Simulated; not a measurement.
All by the program, r2SCAN, independent particles, without spin-orbit coupling, without spin polarisation; meshes and broadenings differ.

Order these by Drude plasma energy along the first axis, lowest first.
A. Si2W (I4/mmm), 13.5 Å³ an atom
B. TaSi2 (P6_222), 14.4 Å³ an atom
C. NbSi2 (P6_222), 14.7 Å³ an atom
D. SiNi (Pnma), 12.1 Å³ an atom

A (2.62 eV), C (3.04 eV), B (3.40 eV), D (5.83 eV).

For reference: TaSi2, a metal, with a Drude term, main peak of the conductivity above 1 eV at 5.73 eV; NbSi2, a metal, with a Drude term, main peak of the conductivity above 1 eV at 5.51 eV; SiNi, a metal, with a Drude term, main peak of the conductivity above 1 eV at 5.16 eV; Si2W, a metal, with a Drude term, main peak of the conductivity above 1 eV at 5.45 eV.

Measured cost of this study's runs, whether or not they are used above, on shared hosts:

| run | level | formula | atoms | k-mesh | cutoff | dense mesh | hardware | wall time |
| --- | --- | --- | --- | --- | --- | --- | --- | --- |
| SCF and bands | PBE | TaSi2 | 9 | 6×6×4 | 420 eV | – | 4 threads of AMD EPYC 7R43 (Zen 3) | 13 s |
| SCF and optical response | r2SCAN | TaSi2 | 9 | 6×6×4 | 500 eV | 6×6×3 | 4 threads of AMD EPYC 7R43 (Zen 3) | 4.8 min |
| SCF and bands | PBE | NbSi2 | 9 | 6×6×4 | 420 eV | – | 4 threads of Arm Neoverse V1 | 11 s |
| SCF and optical response | r2SCAN | NbSi2 | 9 | 6×6×4 | 500 eV | 6×6×3 | 4 threads of Arm Neoverse V1 | 4.4 min |
| SCF and bands | PBE | SiNi | 8 | 5×7×4 | 420 eV | – | 4 threads of Arm Neoverse V1 | 7.7 s |
| SCF and optical response | r2SCAN | SiNi | 8 | 5×7×4 | 500 eV | 4×6×4 | 4 threads of Arm Neoverse V1 | 6.3 min |
| SCF and bands | PBE | Si2W | 3 | 10×10×10 | 420 eV | – | 4 threads of Intel Xeon 6975P-C (Granite Rapids) | 1.3 s |
| SCF and optical response | r2SCAN | Si2W | 3 | 13×13×13 | 500 eV | 16×16×16 | 4 threads of Intel Xeon 6975P-C (Granite Rapids) | 72 s |
